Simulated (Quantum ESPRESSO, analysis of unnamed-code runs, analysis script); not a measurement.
# AlP (F-43m):In_Al, transition levels from a 54-atom cell (Quantum ESPRESSO)

At which Fermi levels does In_Al in AlP (F-43m) change its charge? Model: a cell of 54 host atoms with 1 Al taken out and 1 In put in.

Main program and level: Quantum ESPRESSO 7.5; Quantum ESPRESSO plane-wave DFT, PBEsol, GBRV 1.5 PBEsol potentials.

## 1. Set-up

The cell holds 54 atoms: 26 Al, 27 P and 1 In. Its edges and angles: a = 11.598 Å, b = 11.598 Å, c = 11.598 Å, α = 60.0°, β = 60.0°, γ = 60.0°. It derives from AlP (space group F-43m). Nearest the centre at fractional (0.333, 0.667, 0.667): In35 at 0.00 Å, P30 at 2.37 Å, P34 at 2.37 Å, P18 at 2.37 Å, P36 at 2.37 Å, Al47 at 3.87 Å, Al51 at 3.87 Å, Al53 at 3.87 Å.

Coordinates:

```xyz
54
Lattice="0.0000 8.2014 8.2014 8.2014 0.0000 8.2014 8.2014 8.2014 0.0000" Properties=species:S:1:pos:R:3 pbc="T T T"
Al    0.0000    0.0000    0.0000
P     1.3669    1.3669    1.3669
Al    2.7338    2.7338    0.0000
P     4.1007    4.1007    1.3669
Al    5.4676    5.4676    0.0000
P     6.8345    6.8345    1.3669
Al    2.7338    0.0000    2.7338
P     4.1007    1.3669    4.1007
Al    5.4676    2.7338    2.7338
P     6.8345    4.1007    4.1007
Al    8.2014    5.4676    2.7338
P     9.5683    6.8345    4.1007
Al    5.4676    0.0000    5.4676
P     6.8345    1.3669    6.8345
Al    8.2014    2.7338    5.4676
P     9.5683    4.1007    6.8345
Al   10.9352    5.4676    5.4676
P    12.3020    6.8345    6.8345
Al    0.0000    2.7338    2.7338
P     1.3669    4.1007    4.1007
Al    2.7338    5.4676    2.7338
P     4.1007    6.8345    4.1007
Al    5.4676    8.2014    2.7338
P     6.8345    9.5683    4.1007
Al    2.7338    2.7338    5.4676
P     4.1007    4.1007    6.8345
Al    5.4676    5.4676    5.4676
P     6.8345    6.8345    6.8345
Al    8.2014    8.2014    5.4676
P     9.5683    9.5683    6.8345
Al    5.4676    2.7338    8.2014
P     6.8345    4.1007    9.5683
Al    8.2014    5.4676    8.2014
P     9.5683    6.8345    9.5683
In   10.9352    8.2014    8.2014
P    12.3020    9.5683    9.5683
Al    0.0000    5.4676    5.4676
P     1.3669    6.8345    6.8345
Al    2.7338    8.2014    5.4676
P     4.1007    9.5683    6.8345
Al    5.4676   10.9352    5.4676
P     6.8345   12.3020    6.8345
Al    2.7338    5.4676    8.2014
P     4.1007    6.8345    9.5683
Al    5.4676    8.2014    8.2014
P     6.8345    9.5683    9.5683
Al    8.2014   10.9352    8.2014
P     9.5683   12.3020    9.5683
Al    5.4676    5.4676   10.9352
P     6.8345    6.8345   12.3020
Al    8.2014    8.2014   10.9352
P     9.5683    9.5683   12.3020
Al   10.9352   10.9352   10.9352
P    12.3020   12.3020   12.3020
```

The host's dielectric constants go in as inputs: 8.58 for the electrons alone, 10.80 with the ions, from a response run on this crystal (DFPT, PBEsol, ph.x of Quantum ESPRESSO) at that run's own cell.

The cell's shortest repeat is 11.6 Å.

## 2. Quantum ESPRESSO: the charge states

Each charge needs its own total energy at its own relaxed structure. These runs start from structures relaxed at a lower cutoff in the same cell. A uniform background keeps charged cells neutral.

Method: Quantum ESPRESSO plane-wave DFT, PBEsol, GBRV 1.5 PBEsol potentials. One state in full; the table below says how the others differ.

pw.in reads:

```
&CONTROL
  calculation = 'relax'
  prefix = 'pwscf'
  outdir = './tmp'
  pseudo_dir = './pseudo'
  tprnfor = .true.
  disk_io = 'low'
  nstep = 70
  forc_conv_thr = 0.00097
  etot_conv_thr = 0.0001
/
&SYSTEM
  ibrav = 0
  nat = 54
  ntyp = 3
  ecutwfc = 40
  ecutrho = 324
  nbnd = 118
  occupations = 'fixed'
  nspin = 2
  starting_magnetization(1) = 0.1667
  starting_magnetization(2) = 0.1
  starting_magnetization(3) = 0.0385
  tot_magnetization = 1
  tot_charge = -1
  nosym = .true.
/
&ELECTRONS
  conv_thr = 5d-08
  electron_maxstep = 100
  mixing_beta = 0.3
/
&IONS
  ion_dynamics = 'bfgs'
/
ATOMIC_SPECIES
Al    26.9815 al_pbesol_v1.uspp.F.UPF
P     30.9738 p_pbesol_v1.5.uspp.F.UPF
In   114.8180 in_pbesol_v1.4.uspp.F.UPF
CELL_PARAMETERS angstrom
   0.0000000000    8.2013631476    8.2013631476
   8.2013631476    0.0000000000    8.2013631476
   8.2013631476    8.2013631476    0.0000000000
ATOMIC_POSITIONS crystal
Al     0.0002338447   -0.0001694006   -0.0001637256
P      0.0841260280    0.0832113320    0.0829880550
[... 10 atom lines left out ...]
Al    -0.0014856587    0.6668222194    0.0017061430
[... 3 atom lines left out ...]
Al    -0.0004683278    0.6654725003    0.6651373922
P      0.0692695125    0.7547935654    0.7539133551
[... 6 atom lines left out ...]
Al     0.3331556179    0.3318684610    0.0020084612
[... 3 atom lines left out ...]
Al     0.3317865845    0.3330177267    0.6651697359
P      0.4208731753    0.4028788288    0.7541085401
Al     0.3328683845    0.6662619728    0.0024939094
[... 1 atom line left out ...]
Al     0.3321469664    0.6653742287    0.3327609139
P      0.4213209196    0.7545411408    0.4021711766
In     0.3333852309    0.6669961405    0.6662775518
P      0.4216314639    0.7554722187    0.7547099001
[... 10 atom lines left out ...]
Al     0.6688328190    0.3316909175    0.6665188474
[... 6 atom lines left out ...]
P      0.7504120475    0.7501774453    0.7498480251
K_POINTS crystal
1
0.25 0.25 0.25 1.0
```

pp_potential.in reads:

```
&INPUTPP
  prefix = 'pwscf'
  outdir = './tmp'
  filplot = 'potential.dat'
  plot_num = 11
/
&PLOT
  nfile = 1
  filepp(1) = 'potential.dat'
  iflag = 3
  output_format = 6
  fileout = 'potential.cube'
/
```

Run with:

```
> OMP_NUM_THREADS=1 mpirun -n 4 pw.x -in pw.in > pw.out
> OMP_NUM_THREADS=1 mpirun -n 4 pp.x -in pp_potential.in > pp_potential.out
```

The program printed:

```text
[shortened: banners, details of potentials and solvers, and blank lines are left out]
     Message from routine setup:
     the system is metallic, specify occupations
     bravais-lattice index     =            0
     lattice parameter (alat)  =      21.9179  a.u.
     unit-cell volume          =    7445.3432 (a.u.)^3
     number of atoms/cell      =           54
     number of atomic types    =            3
     number of electrons       =       227.00 (up: 114.00, down: 113.00)
     number of Kohn-Sham states=          118
     kinetic-energy cutoff     =      40.0000  Ry
     charge density cutoff     =     324.0000  Ry
     scf convergence threshold =      5.0E-08
     mixing beta               =       0.3000
     number of iterations used =            8  plain     mixing
     energy convergence thresh.=      1.0E-04
     force convergence thresh. =      9.7E-04
     Exchange-correlation= SLA  PW   PSX  PSC
                           (   1   4  10   8   0   0   0)
     nstep                     =           70
     crystal axes: (cart. coord. in units of alat)
               a(1) = (   0.000000   0.707107   0.707107 )
               a(2) = (   0.707107   0.000000   0.707107 )
               a(3) = (   0.707107   0.707107   0.000000 )
     PseudoPot. # 1 for Al read from file:
     al_pbesol_v1.uspp.F.UPF
     Pseudo is Ultrasoft + core correction, Zval =  3.0
[...]
PseudoPot. # 2 for P  read from file:
     p_pbesol_v1.5.uspp.F.UPF
     Pseudo is Ultrasoft + core correction, Zval =  5.0
[...]
PseudoPot. # 3 for In read from file:
     in_pbesol_v1.4.uspp.F.UPF
[...]
Smooth grid:   254491 G-vectors     FFT dimensions: (  90,  90,  90)
     Generating pointlists ...
     new r_m :   0.0835 (alat units)  1.8302 (a.u.) for type    1
     new r_m :   0.0835 (alat units)  1.8302 (a.u.) for type    2
     new r_m :   0.0890 (alat units)  1.9497 (a.u.) for type    3
     starting charge     224.4346, renormalised to     227.0000
     Self-consistent Calculation
     iteration #  1     ecut=    40.00 Ry     beta= 0.30
     total energy              =    -724.82298792 Ry
     estimated scf accuracy    <       5.23648167 Ry
     total magnetization       =     1.00 Bohr mag/cell
[...]
iteration # 15     ecut=    40.00 Ry     beta= 0.30
[...]
k = 0.1768 0.1768 0.1768 ( 31782 PWs)   bands (ev):
    -8.6897  -8.6885  -8.6885  -8.5172  -8.5170  -6.3880  -5.7952  -5.4439
[...]
k = 0.1768 0.1768 0.1768 ( 31782 PWs)   bands (ev):
    -8.6866  -8.6866  -8.6848  -8.5149  -8.5147  -6.3727  -5.7810  -5.4321
[...]
highest occupied, lowest unoccupied level (ev):     7.0184    7.1069
!    total energy              =    -725.70602454 Ry
     estimated scf accuracy    <       0.00000003 Ry
[...]
total magnetization       =     1.00 Bohr mag/cell
     absolute magnetization    =     1.09 Bohr mag/cell
     convergence has been achieved in  15 iterations
     Forces acting on atoms (cartesian axes, Ry/au):
     atom    1 type  1   force =     0.00054959   -0.00035080   -0.00035002
[...]
Total force =     0.003089     Total SCF correction =     0.000354
[...]
bfgs converged in   1 scf cycles and   0 bfgs steps
[...]
End of BFGS Geometry Optimization
     Final energy             =    -725.7060245409 Ry
[...]
ATOMIC_POSITIONS (crystal)
Al               0.0002338447       -0.0001694006       -0.0001637256
[...]
JOB DONE.
```

Run time: 4.4 min. Hardware: 4 MPI ranks of Arm Neoverse V1, shared host; peak memory 4 GiB.

The runs, on 4 MPI ranks of Arm Neoverse V1, shared host:

```tsv
charge	moment held (μB)	k-points	occupations	outcome	force calls	largest force component (eV/Å)	time
0	no spin	one point at (¼, ¼, ¼)	fixed	converged	3	0.022	4.1 min
0	no spin	2×2×2 shifted by half a step	fixed	converged	1	0.055	6.3 min
−1	1	one point at (¼, ¼, ¼)	fixed	converged	1	0.015	4.4 min
−1	1	2×2×2 shifted by half a step	fixed	converged	1	0.11	13 min
+1	1	one point at (¼, ¼, ¼)	fixed	converged	2	0.022	5.4 min
+1	1	2×2×2 shifted by half a step	fixed	converged	1	0.12	11 min
```

## 3. Corrections and levels

A charged cell interacts with its periodic copies and the background. The energy of a point charge, screened by the host's static dielectric constant, removes the leading part. The potential at far atoms (Gaussian weight of 0.7 Å), less the host's and less the model's, gives a shift, which enters times the charge.

The host is the defect-free supercell at the same k-points; band edges come from the unit cell, dense mesh. Chemical potentials: Al (fcc), In (body-centred tetragonal) and P (black phosphorus), in the same program.

Quantum ESPRESSO, by state, in eV:

```tsv
charge	moment (μB)	energy over the host, electrons at the valence top	point-charge term	shift at far sites	its spread	correction
0	0	-1720.53	0.000	0.132	0.004	0.000
−1	1	-1718.60	0.186	0.194	0.025	-0.008
+1	1	-1720.56	0.186	0.060	0.013	0.246
```

Potentials at atomic sites for charge −1, some of the atoms:

```tsv
atom	distance from the model charge, at the starting site (Å)	potential less the host's (eV)	point-charge model (eV)
P30	2.498	0.069	0.177
P36	2.511	0.083	0.174
Al33	3.887	0.133	0.010
Al47	3.888	0.121	0.010
Al51	3.892	0.121	0.009
Al23	3.898	0.124	0.009
P46	4.525	0.110	-0.027
P14	4.534	0.099	-0.028
P6	4.536	0.097	-0.028
P12	4.543	0.135	-0.028
Al39	5.465	0.137	-0.063
Al3	5.487	0.137	-0.063
P20	5.955	0.113	-0.052
P32	5.955	0.118	-0.052
Al41	6.689	0.132	-0.063
Al15	6.692	0.134	-0.063
P10	7.096	0.176	-0.065
P44	7.099	0.122	-0.077
```

Levels between the charges obtained, the lowest state of each, in eV from the valence top:

```tsv
level	corrected	uncorrected
(+1/0)	-0.218	0.028
(0/−1)	1.923	1.931
```

Limit set by the element alone; other compounds of these elements are not counted. Chemical potentials from the elements' reference states: Al 0.00 eV, P -1.14 eV, In 0.00 eV. Formation energies (Al-rich), with the Fermi level at the valence top and at the conduction bottom (gap 1.45 eV):

```tsv
charge	at valence top (eV)	at conduction bottom (eV)	correction included (eV)
+1	1.06	2.51	0.25
0	0.84	0.84	0.00
−1	2.77	1.32	-0.01
```

```csv
Fermi level (eV),lowest formation energy (eV)
0.00,0.84
0.13,0.84
0.26,0.84
0.40,0.84
0.53,0.84
0.66,0.84
0.79,0.84
0.92,0.84
1.05,0.84
1.19,0.84
1.32,0.84
1.45,0.84
```

Limit set by the element alone; other compounds of these elements are not counted. Chemical potentials from the elements' reference states: P 0.00 eV, Al -1.14 eV, In 0.00 eV. Formation energies (P-rich), with the Fermi level at the valence top and at the conduction bottom (gap 1.45 eV):

```tsv
charge	at valence top (eV)	at conduction bottom (eV)	correction included (eV)
+1	-0.08	1.37	0.25
0	-0.30	-0.30	0.00
−1	1.62	0.17	-0.01
```

(Fermi level (eV), lowest formation energy (eV)): (0.00, -0.30), (0.13, -0.30), (0.26, -0.30), (0.40, -0.30), (0.53, -0.30), (0.66, -0.30), (0.79, -0.30), (0.92, -0.30), (1.05, -0.30), (1.19, -0.30), (1.32, -0.30), (1.45, -0.30)

## 4. Outcome

```yaml
gap_of_the_host: 1.45 eV
formation_energy_at_charge_0_fermi_level_at_the_valence_top_the_exchanged_atoms_from_their_elements: 0.84 eV
```

What this shows: With Quantum ESPRESSO, In_Al has no stable level inside the gap between charges −1 and +1 (the lowest state changes at (+1/0) -0.22 and (0/−1) 1.92 eV), in a gap of 1.45 eV. The largest correction, 0.246 eV at charge +1, is 0.186 eV from the point charge and 0.060 eV from the shift. Of the steps between neighbouring charges, (+1/0) (-0.22 eV) and (0/−1) (1.92 eV) lie outside the gap. Where such a step puts a carrier into a host band, it costs more at these k-points than at the band edge (no band-filling term is applied), and its value means little; where the carrier stays bound, the too small gap or a large relaxation puts the step outside. At charge −1 the farther half of the atoms holds 50 % of the site moments, so the unpaired carrier is spread over the cell. At charge −1 the highest filled level, taken at these k-points, reaches the height of the host's conduction bottom or passes it, so a bound state there is at best a resonance with the band. At charge +1 the lowest empty level stands within 0.1 eV of the host's valence top or under it, so that hole isn't clearly bound. At the relaxations' single k-point the defect-free supercell missed the unit cell's energy by 0.09 eV an atom, so the energies were taken again on a 2×2×2 mesh, where forces reach 0.12 eV/Å: the structures are not quite minima there. Under P-rich conditions the lowest formation energy of the charges run is negative for Fermi levels from 0.00 to 1.45 eV. The foreign element is taken from its own standard phase; compounds that it forms with the host's elements would lower its chemical potential, for oxides and fluorides by several eV, and raise these energies as much. Limits: PBEsol makes the gap too small and tends to spread out bound carriers; spin–orbit coupling, which can matter with heavy atoms, is left out; force components of up to 0.12 eV/Å remain in a run at the final settings.

[Logs are printed without paths, hosts, clocks, repeated set-up lines and the standing remarks that a program may print on its own settings, such as how far it seeks lower states.]

[Hosts, paths, dates, database ids (printed as entryN), source tags and the programs' standing remarks are cut or masked in the printed files.]

[Where a table of states has a column of steps, it counts the stored structures, which are thinned; the runs took as many ionic steps or more.]

[For some hosts the program warned that the k-mesh of the response run may be too coarse for force constants and the static dielectric constant; such warnings are not shown here.]
